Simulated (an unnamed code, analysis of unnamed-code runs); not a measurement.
## The substitutional impurity In_Li in LiF (Fm-3m) at charge 0

Aim: the structure, spin and electronic states of In_Li in LiF (Fm-3m) with charge 0. The model is a cell of 64 host atoms with 1 Li taken out and 1 In put in.

Method: plane-wave PAW DFT, PBE; relaxation and single points of a defect supercell, in the unnamed code.

## (1) The starting structure

The cell holds 64 atoms: 31 Li, 32 F and 1 In. Cell: a = 8.135 Å, b = 8.135 Å, c = 8.135 Å, α = 90.0°, β = 90.0°, γ = 90.0°. It derives from LiF (space group Fm-3m). Nearest the centre at fractional (0.500, 0.500, 0.500): In57 at 0.00 Å, F31 at 2.03 Å, F61 at 2.03 Å, F53 at 2.03 Å, F63 at 2.03 Å, F62 at 2.03 Å, F46 at 2.03 Å, Li12 at 2.88 Å.

Structure file:

```xyz
64
Lattice="8.1350 0.0000 0.0000 0.0000 8.1350 0.0000 0.0000 0.0000 8.1350" Properties=species:S:1:pos:R:3 pbc="T T T"
Li    0.0000    0.0000    0.0000
Li    0.0000    2.0337    2.0337
Li    2.0337    0.0000    2.0337
Li    2.0337    2.0337    0.0000
F     0.0000    0.0000    2.0337
F     0.0000    2.0337    0.0000
F     2.0337    0.0000    0.0000
F     2.0337    2.0337    2.0337
Li    0.0000    0.0000    4.0675
Li    0.0000    2.0337    6.1012
Li    2.0337    0.0000    6.1012
Li    2.0337    2.0337    4.0675
F     0.0000    0.0000    6.1012
F     0.0000    2.0337    4.0675
F     2.0337    0.0000    4.0675
F     2.0337    2.0337    6.1012
Li    0.0000    4.0675    0.0000
Li    0.0000    6.1012    2.0337
Li    2.0337    4.0675    2.0337
Li    2.0337    6.1012    0.0000
F     0.0000    4.0675    2.0337
F     0.0000    6.1012    0.0000
F     2.0337    4.0675    0.0000
F     2.0337    6.1012    2.0337
Li    0.0000    4.0675    4.0675
Li    0.0000    6.1012    6.1012
Li    2.0337    4.0675    6.1012
Li    2.0337    6.1012    4.0675
F     0.0000    4.0675    6.1012
F     0.0000    6.1012    4.0675
F     2.0337    4.0675    4.0675
F     2.0337    6.1012    6.1012
Li    4.0675    0.0000    0.0000
Li    4.0675    2.0337    2.0337
Li    6.1012    0.0000    2.0337
Li    6.1012    2.0337    0.0000
F     4.0675    0.0000    2.0337
F     4.0675    2.0337    0.0000
F     6.1012    0.0000    0.0000
F     6.1012    2.0337    2.0337
Li    4.0675    0.0000    4.0675
Li    4.0675    2.0337    6.1012
Li    6.1012    0.0000    6.1012
Li    6.1012    2.0337    4.0675
F     4.0675    0.0000    6.1012
F     4.0675    2.0337    4.0675
F     6.1012    0.0000    4.0675
F     6.1012    2.0337    6.1012
Li    4.0675    4.0675    0.0000
Li    4.0675    6.1012    2.0337
Li    6.1012    4.0675    2.0337
Li    6.1012    6.1012    0.0000
F     4.0675    4.0675    2.0337
F     4.0675    6.1012    0.0000
F     6.1012    4.0675    0.0000
F     6.1012    6.1012    2.0337
In    4.0675    4.0675    4.0675
Li    4.0675    6.1012    6.1012
Li    6.1012    4.0675    6.1012
Li    6.1012    6.1012    4.0675
F     4.0675    4.0675    6.1012
F     4.0675    6.1012    4.0675
F     6.1012    4.0675    4.0675
F     6.1012    6.1012    6.1012
```

Screening for the image-charge correction: ε∞ = 2.05, ε0 = 11.08, from a response run on this crystal (DFPT, PBE) at that run's own cell.

The cell's shortest repeat is 8.1 Å.

## (2) Geometry, PBE

Each atom starts 0.05 Å or so off its site in a random direction: a symmetric start keeps its symmetry, and would miss off-centre moves and Jahn–Teller distortions. Forces are taken at the zone centre alone.

q0.relax_smeared/input.yaml reads:

```yaml
crystal:
  lattice:
    - [4.06748282, 0.0, 0.0]
    - [0.0, 4.06748282, 0.0]
    - [0.0, 0.0, 4.06748282]
  atoms:
    - { symbol: Li, position: [0.0, 0.0, 0.0] }
    - { symbol: Li, position: [0.0, 0.5, 0.5] }
    - { symbol: Li, position: [0.5, 0.0, 0.5] }
    - { symbol: Li, position: [0.5, 0.5, 0.0] }
    - { symbol: F, position: [0.0, 0.0, 0.5] }
    - { symbol: F, position: [0.0, 0.5, 0.0] }
    - { symbol: F, position: [0.5, 0.0, 0.0] }
    - { symbol: F, position: [0.5, 0.5, 0.5] }
  supercell: [2, 2, 2]
  defects: [{ substitution: { at: 56, symbol: In } }]
basis:
  ecutwfc: 420
  xc_grid: 2
hamiltonian:
  xc: pbe
kpoints:
  mp_grid: { grid: [1, 1, 1] }
scf:
  occupations: { method: fermi_dirac, width: 0.01 }
  max_iter: 60
output:
  forces: true
  charged_corrections: { epsilon: 2.05, static_epsilon: 11.08 }
relax:
  f_tol: 0.01
  max_steps: 80
  random_displacement: { amplitude: 0.05, seed: 3117 }
checkpoint:
  write: "../q0.relax_smeared.run"
  compress: false
  write_wavefunctions: true
  write_every: 100000
```

The run is started by

```
$ dft run input.yaml --threads 4 --pin off --max-ram 7536MiB --backend cpu --events-out ev --progress --plain --runs-dir out
```

Numbers of over 12 decimals in the logs are rounded to 6 here.

Output:

```text
[... repeated set-up lines and file paths are left out, and long positions are rounded to six places ...]
Engine: dft, aarch64-unknown-linux-gnu
Pseudopotentials: kind: paw
Pseudopotential: Li, paw, valence charge 3, recommended cutoff 420 eV (normal), Li.paw
Pseudopotential: F, paw, valence charge 7, recommended cutoff 420 eV (normal), F.paw
Pseudopotential: In, paw, valence charge 13, recommended cutoff 420 eV (normal), In.paw
Functional definition: PBE
  parameter kappa = 0.804
  parameter beta = 0.066725
  exchange = pbe_x(kappa = kappa, mu = beta*pi^2/3)
  correlation = pbe_c(beta = beta)
Crystal: 64 atoms, lattice volume = 538.353 Å³
Basis set: ecut = 420 eV, 10443 PW (Γ), exchange–correlation on 120×120×120 points (8 copies of the dense FFT grid, shifted against one another)
Bands: 229, of which v1, the nominal top of the filled ones, is band 165 counted from 1 (164 counted from 0)
Symmetry: 1 space group operations
k-points: 1
Non-local potential: Li, projectors of the file, l = 0: 3, l = 1: 2, l = 2: 1
Non-local potential: F, projectors of the file, l = 0: 2, l = 1: 2, l = 2: 1
Non-local potential: In, projectors of the file, l = 0: 2, l = 1: 2, l = 2: 2, l = 3: 2
PAW form: soft (Blöchl's): semilocal exchange-correlation on the pseudo side does not see the compensation charge
PAW one-centre angular grid: Li, 110 points (default); XC on 64 Gauss nodes
PAW one-centre angular grid: F, 110 points (default); XC on 64 Gauss nodes
PAW one-centre angular grid: In, 590 points (default); XC on 64 Gauss nodes
Initial density: superposition of atomic densities (neutral atoms: chi_scale 0, normalization atom), corrected by the library's trained network
Initial wavefunctions: pseudopotential atomic-orbital guess
Functional: x = pbe(κ = 0.804, μ = 0.219515), c = pbe(β = 0.066725)
SCF iter   1: F=—  HF=-37899.473649 eV  |F-HF|=—  |Δ(HF+E_count)|=         —  Δρ=1.04e-2  dr2=1.44e0  ethr=1.77e-3  ⟨swp⟩=6.0  Hψ=988  notcnv=0  defer=34
preconditioner: auto → Resta (q_TF=auto, 2.515 Å⁻¹)  ε∞=3.1  [insulator: Δε(μ)=3.098 eV  Ē_g=15.651 eV  σ=0.010 eV  W_gap=1.00  n_scr=146 (ndim 8)  ℏωp=22.9 eV  f_vac=0.000  D(μ)=0.00/eV (n_scr^D=0)  ε∞_Penn≈3.1]
SCF iter   2: F=—  HF=-37899.067783 eV  |F-HF|=—  |Δ(HF+E_count)|=   4.06e-1  Δρ=4.98e-3  dr2=3.17e-1  ethr=4.36e-4  ⟨swp⟩=2.0  Hψ=361  notcnv=0  defer=60
SCF iter   3: F=—  HF=-37898.966006 eV  |F-HF|=—  |Δ(HF+E_count)|=   1.02e-1  Δρ=2.19e-3  dr2=3.83e-2  ethr=9.59e-5  ⟨swp⟩=2.0  Hψ=398  notcnv=0  defer=60
SCF iter   4: F=—  HF=-37898.955884 eV  |F-HF|=—  |Δ(HF+E_count)|=   1.01e-2  Δρ=9.97e-4  dr2=4.41e-3  ethr=1.16e-5  ⟨swp⟩=2.0  Hψ=305  notcnv=0  defer=60
SCF iter   5: F=—  HF=-37898.955465 eV  |F-HF|=—  |Δ(HF+E_count)|=   4.19e-4  Δρ=2.58e-4  dr2=4.22e-4  ethr=1.34e-6  ⟨swp⟩=2.0  Hψ=307  notcnv=0  defer=60
SCF iter   6: F=—  HF=-37898.967968 eV  |F-HF|=—  |Δ(HF+E_count)|=   1.25e-2  Δρ=1.11e-4  dr2=4.08e-5  ethr=1.28e-7  ⟨swp⟩=2.0  Hψ=398  notcnv=0  defer=60
SCF iter   7: F=—  HF=-37898.967967 eV  |F-HF|=—  |Δ(HF+E_count)|=   3.23e-7  Δρ=3.94e-5  dr2=5.24e-6  ethr=1.24e-8  ⟨swp⟩=2.0  Hψ=303  notcnv=0  defer=60
SCF iter   8: F=-37898.967968 eV  HF=-37898.967968 eV  |F-HF|=2.11e-8  |Δ(HF+E_count)|=   1.22e-6  Δρ=8.31e-6  dr2=4.11e-7  ethr=7.58e-10  ⟨swp⟩=4.0  Hψ=533  notcnv=0
SCF 1 converged in 8 iterations: F = -37898.967968 eV  dr2 = 4.11e-7
  greatest PAW one-centre occupation: 1.000 electrons in one spin orbital (limit 2), on the Li atom at site 33 (counted from 0), in its partial waves of l = 0
relax step   1: F+E_penalty+E_count = -37898.96796848 eV  Δ(F+E_penalty+E_count) = +0.000e0 eV  max|allowed force component| = 6.378e0 eV/Å  Δτ_max = 0.0000 Å  (8 SCF iters, dr2 threshold 2.50e-6 eV, accepted)
[... the SCF cycles and remarks between the steps are left out from here to the last step ...]
relax step   2: F+E_penalty+E_count = -37902.73697497 eV  Δ(F+E_penalty+E_count) = -3.769e0 eV  max|allowed force component| = 2.829e0 eV/Å  Δτ_max = 0.1839 Å  (6 SCF iters, dr2 threshold 1.00e-4 eV, accepted)
relax step   3: F+E_penalty+E_count = -37904.00647043 eV  Δ(F+E_penalty+E_count) = -1.269e0 eV  max|allowed force component| = 2.198e-1 eV/Å  Δτ_max = 0.2000 Å  (6 SCF iters, dr2 threshold 1.00e-4 eV, accepted)
relax step   4: F+E_penalty+E_count = -37904.08917692 eV  Δ(F+E_penalty+E_count) = -8.271e-2 eV  max|allowed force component| = 2.886e-1 eV/Å  Δτ_max = 0.2000 Å  (8 SCF iters, dr2 threshold 3.02e-6 eV, accepted)
relax step   5: F+E_penalty+E_count = -37904.10712631 eV  Δ(F+E_penalty+E_count) = -1.795e-2 eV  max|allowed force component| = 2.209e-1 eV/Å  Δτ_max = 0.0503 Å  (6 SCF iters, dr2 threshold 5.21e-6 eV, accepted)
relax step   6: F+E_penalty+E_count = -37904.14730786 eV  Δ(F+E_penalty+E_count) = -4.018e-2 eV  max|allowed force component| = 1.259e-2 eV/Å  Δτ_max = 0.0800 Å  (5 SCF iters, dr2 threshold 2.86e-5 eV, accepted)
relax step   7: F+E_penalty+E_count = -37904.14731264 eV  Δ(F+E_penalty+E_count) = -4.778e-6 eV  max|allowed force component| = 1.365e-2 eV/Å  Δτ_max = 0.0000 Å  (5 SCF iters, accepted)
SCF iter   1: F=—  HF=-37904.145619 eV  |F-HF|=—  |Δ(HF+E_count)|=         —  Δρ=2.02e-3  dr2=2.50e-2  ethr=9.39e-5  ⟨swp⟩=6.0  Hψ=671  notcnv=0  defer=22
SCF iter   2: F=—  HF=-37904.139860 eV  |F-HF|=—  |Δ(HF+E_count)|=   5.76e-3  Δρ=7.98e-4  dr2=1.81e-3  ethr=7.56e-6  ⟨swp⟩=3.0  Hψ=373  notcnv=0  defer=58
SCF iter   3: F=—  HF=-37904.139926 eV  |F-HF|=—  |Δ(HF+E_count)|=   6.62e-5  Δρ=3.00e-4  dr2=2.54e-4  ethr=5.48e-7  ⟨swp⟩=2.0  Hψ=299  notcnv=0  defer=58
SCF iter   4: F=—  HF=-37904.139985 eV  |F-HF|=—  |Δ(HF+E_count)|=   5.89e-5  Δρ=1.23e-4  dr2=5.14e-5  ethr=7.70e-8  ⟨swp⟩=2.0  Hψ=295  notcnv=0  defer=58
SCF iter   5: F=—  HF=-37904.148368 eV  |F-HF|=—  |Δ(HF+E_count)|=   8.38e-3  Δρ=3.35e-5  dr2=3.09e-6  ethr=1.56e-8  ⟨swp⟩=2.0  Hψ=338  notcnv=0  defer=58
SCF iter   6: F=—  HF=-37904.148372 eV  |F-HF|=—  |Δ(HF+E_count)|=   3.14e-6  Δρ=1.48e-5  dr2=6.86e-7  ethr=9.38e-10  ⟨swp⟩=2.0  Hψ=332  notcnv=0  defer=58
SCF iter   7: F=—  HF=-37904.148372 eV  |F-HF|=—  |Δ(HF+E_count)|=   3.98e-8  Δρ=7.15e-6  dr2=1.56e-7  ethr=2.08e-10  ⟨swp⟩=2.0  Hψ=303  notcnv=0  defer=58
SCF iter   8: F=-37904.148372 eV  HF=-37904.148372 eV  |F-HF|=3.20e-10  |Δ(HF+E_count)|=   2.37e-8  Δρ=1.59e-6  dr2=9.75e-9  ethr=3.03e-11  ⟨swp⟩=3.0  Hψ=541  notcnv=0
SCF 8 converged in 8 iterations: F = -37904.148372 eV  dr2 = 9.75e-9
relax step   8: F+E_penalty+E_count = -37904.14837164 eV  Δ(F+E_penalty+E_count) = -1.059e-3 eV  max|allowed force component| = 2.555e-3 eV/Å  Δτ_max = 0.0207 Å  (8 SCF iters, accepted)
NSCF: frozen V_eff on 1 k-points
the band table was solved once a step of the walk had ended and its energy, with any forces and stress, was formed, with the checks that follow a solve (972 applications of the Hamiltonian). They found nothing against the state; [...]
SCF converged after 8 iterations
Free energy (F): -37904.148372 eV
Harris-Foulkes:  -37904.148372 eV  (|F-HF|=3.20e-10)
Internal energy: -37904.148372 eV  (E = F + TS)
E sigma→0 (E₀):  -37904.148372 eV
Fermi energy:    7.729541 eV
--- Per-component energies (eV) ---
  E_band       = -3670.081616
  E_kinetic    = 7607.346760
  E_local      = -21547.076734  (includes V_loc(G=0)·N_el)
  E_nonlocal   = 1692.615524
  E_hartree    = 7623.872582
  E_xc         = -3146.808422
  E_vxc        = -3859.288557  (∫ρ·V_xc dr)
  E_paw        = -11226.310919  (= ΣΔE_a)
  E_vpaw       = -2811.485640  (= ΣTr[D̂ρ^β])
  E_aug_tail   = 0.069239  (compensation charges beyond the density's cutoff)
  E_ewald      = -18907.856401
  E_smearing   = -0.000000  (= −TS)
  E_closure    = -0.000000  (closes the sum)
  Σ components = -37904.148372   (vs F -37904.148372, Δ=0.00e0)
--- Forces (eV/Å), atoms counted from 1 ---
  atom   1  Li    -0.00025513     0.00006629    -0.00018784
  atom   2  Li     0.00013702    -0.00015419     0.00013053
  [... 9 atoms left out ...]
  atom  12  Li     0.00002183     0.00001378    -0.00019192
  [... 18 atoms left out ...]
  atom  31  F      0.00044546    -0.00255714     0.00018648
  [... 2 atoms left out ...]
  atom  34  Li    -0.00024740     0.00013449     0.00016397
  [... 7 atoms left out ...]
  atom  42  Li    -0.00011358     0.00046634    -0.00002097
  [... 3 atoms left out ...]
  atom  46  F     -0.00109931     0.00138818    -0.00110567
  [... 6 atoms left out ...]
  atom  53  F      0.00018846    -0.00239809     0.00004711
  [... 3 atoms left out ...]
  atom  57  In     0.00251988    -0.00028542     0.00246104
  [... 3 atoms left out ...]
  atom  61  F     -0.00079013    -0.00092830     0.00032271
  atom  62  F      0.00100453     0.00235072     0.00089232
  atom  63  F      0.00037820    -0.00063190    -0.00100948
  [... 1 atom left out ...]
  max |Σ_I F_I| component: 4.07e-4 eV/Å
--- Band table (eV) ---
  k-point 0: bands = ["-39.9143", "-39.9081", "-39.9064", "-39.7435", [... 221 left out ...] "18.4416", "18.4417", "18.6271", "18.6377"]
--- Relaxed structure (8 steps of the walk, 8 accepted, 0 SCFs on fresh bases) ---
  F+E_penalty+E_count = -37904.14837164 eV   max|allowed force component| = 2.555e-3 eV/Å
  atoms:
    - { symbol: Li, position: [4.9214326583258185e-5, 0.000859, 0.000278] }
    - { symbol: Li, position: [-0.001383, 0.246080, 0.250817] }
    [... 9 atoms left out ...]
    - { symbol: Li, position: [0.231942, 0.244793, 0.504487] }
    [... 18 atoms left out ...]
    - { symbol: F, position: [0.198355, 0.481953, 0.520197] }
    [... 2 atoms left out ...]
    - { symbol: Li, position: [0.504255, 0.244775, 0.232172] }
    [... 7 atoms left out ...]
    - { symbol: Li, position: [0.503311, 0.242727, 0.758123] }
    [... 3 atoms left out ...]
    - { symbol: F, position: [0.510270, 0.229025, 0.510508] }
    [... 6 atoms left out ...]
    - { symbol: F, position: [0.519963, 0.481913, 0.198603] }
    [... 3 atoms left out ...]
    - { symbol: In, position: [0.482686, 0.517120, 0.482916] }
    [... 3 atoms left out ...]
    - { symbol: F, position: [0.510150, 0.491395, 0.771252] }
    - { symbol: F, position: [0.519438, 0.801271, 0.519666] }
    - { symbol: F, position: [0.771007, 0.491368, 0.510411] }
    [... 1 atom left out ...]
```

It took 18 s on 4 threads of Arm Neoverse V2, shared host; peak memory 0.74 GiB; 65 s of CPU time.

The steps of the relaxation:

```tsv
step	energy less that of the first step (eV)	largest force component (eV/Å)
1	0.0000	6.3778
2	-3.7690	2.8285
3	-5.0385	0.2198
4	-5.1212	0.2886
5	-5.1392	0.2209
6	-5.1793	0.0126
7	-5.1793	0.0136
8	-5.1804	0.0026
```

The atoms that moved most (Å, from the sites as typed, ahead of the random displacement, the mean shift of all atoms taken out):

```tsv
atom	dx	dy	dz	length
F53	0.163	-0.154	-0.420	0.476
F31	-0.420	-0.154	0.163	0.476
F62	0.158	0.410	0.158	0.467
In57	-0.141	0.132	-0.141	0.239
F46	0.084	-0.178	0.084	0.214
F63	0.171	-0.077	0.083	0.205
F61	0.083	-0.077	0.171	0.205
Li19	-0.112	-0.029	-0.112	0.161
```

The largest force component ends at 0.0026 eV/Å, within the tolerance of 0.01 eV/Å. The energy fell by 5.18 eV, counted from the randomly displaced start.

Neighbours of In57 at the end:

```tsv
atom	distance (Å)
F62	2.350
F53	2.350
F31	2.350
F46	2.365
F63	2.365
F61	2.365
Li19	2.841
Li28	2.845
Li50	2.845
```

(Continued in part 2 of 2.)

[Logs are printed without paths, hosts, clocks, repeated set-up lines and the standing remarks that a program may print on its own settings, such as how far it seeks lower states.]

[Hosts, paths, dates, database ids (printed as entryN), source tags and the programs' standing remarks are cut or masked in the printed files.]

[A defect's name tells the site on which it was built; relaxed atoms can leave that site.]

[For some hosts the program warned that the k-mesh of the response run may be too coarse for force constants and the static dielectric constant; such warnings are not shown here.]
